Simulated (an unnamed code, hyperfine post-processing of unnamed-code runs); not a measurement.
# From spin density to shift: 29Si in CaCoSi2O6 (Pyroxene-ideal)

A spin-polarised calculation (DFT, PBEsol+U, plane-wave PAW, default files (PAW set soft_2), collinear spin, scalar-relativistic; the unnamed code) with all Co moments parallel (S = 1.5 each) puts a spin density ρ↑ − ρ↓ of 0.2076 e/Å³, counted along the moments, at one Si nucleus (3 Co through links of 119 to 123° (2) and 146° (1)). Take g = 2, spin-only moments and Θ = 0 K (a pure Curie law); γ/2π of 29Si is -8.4655 MHz/T.

**Task.** Find the contact field, the hyperfine constant and the contact shift at 298 K and 270 K, supposing that the crystal is a paramagnet with these local moments at both.

1. A spin density ρ_s carries a moment density μB ρ_s, and the contact field is B_c = (2μ₀/3) μB ρ_s. For 1 e/Å³ that is 7.769 T, so B_c = 1.613 T.

2. With H = A S·I summed over the ions, A = γB_c/(2πS) = -8.4655 × 1.613 / 1.5 = -9.10 MHz.

3. In a field B0 the paramagnet reaches only a fraction of saturation, M/M_sat = g μB (S + 1) B0 / [3 k_B (T − Θ)]. At 298 K this is 3.7568e-03 per tesla, or 3.53 % at 9.4 T.

4. The shift is that fraction of B_c over B0, so B0 drops out: δ = 1.613 × 3.7568e-03 × 10⁶ = 6060 ppm at 298 K.

5. At 270 K it scales by (298 − Θ)/(270 − Θ) = 1.104, to 6690 ppm.

6. The sign says that the spin at the nucleus is parallel to the Co moments, as where half-filled orbitals delocalise onto the site. Over this level and the 2 others of the session's ladder with the same moment and an open gap (any hybrids aside), the field runs from 1.42 to 1.61 T. Orbital and pseudocontact parts are not included.

The run (unnamed code, SCF and fields at the nuclei, PBEsol+U, spin-polarised, CaCoSi2O6, 20 atoms, k-mesh 4×4×5, cutoff 420 eV) took 76 s on 4 threads of Intel Xeon at 2.80GHz (Skylake/Cascade Lake), shared host.

[Hosts, paths, dates, database ids (printed as entryN), source tags and the programs' standing remarks are cut or masked in the printed files.]
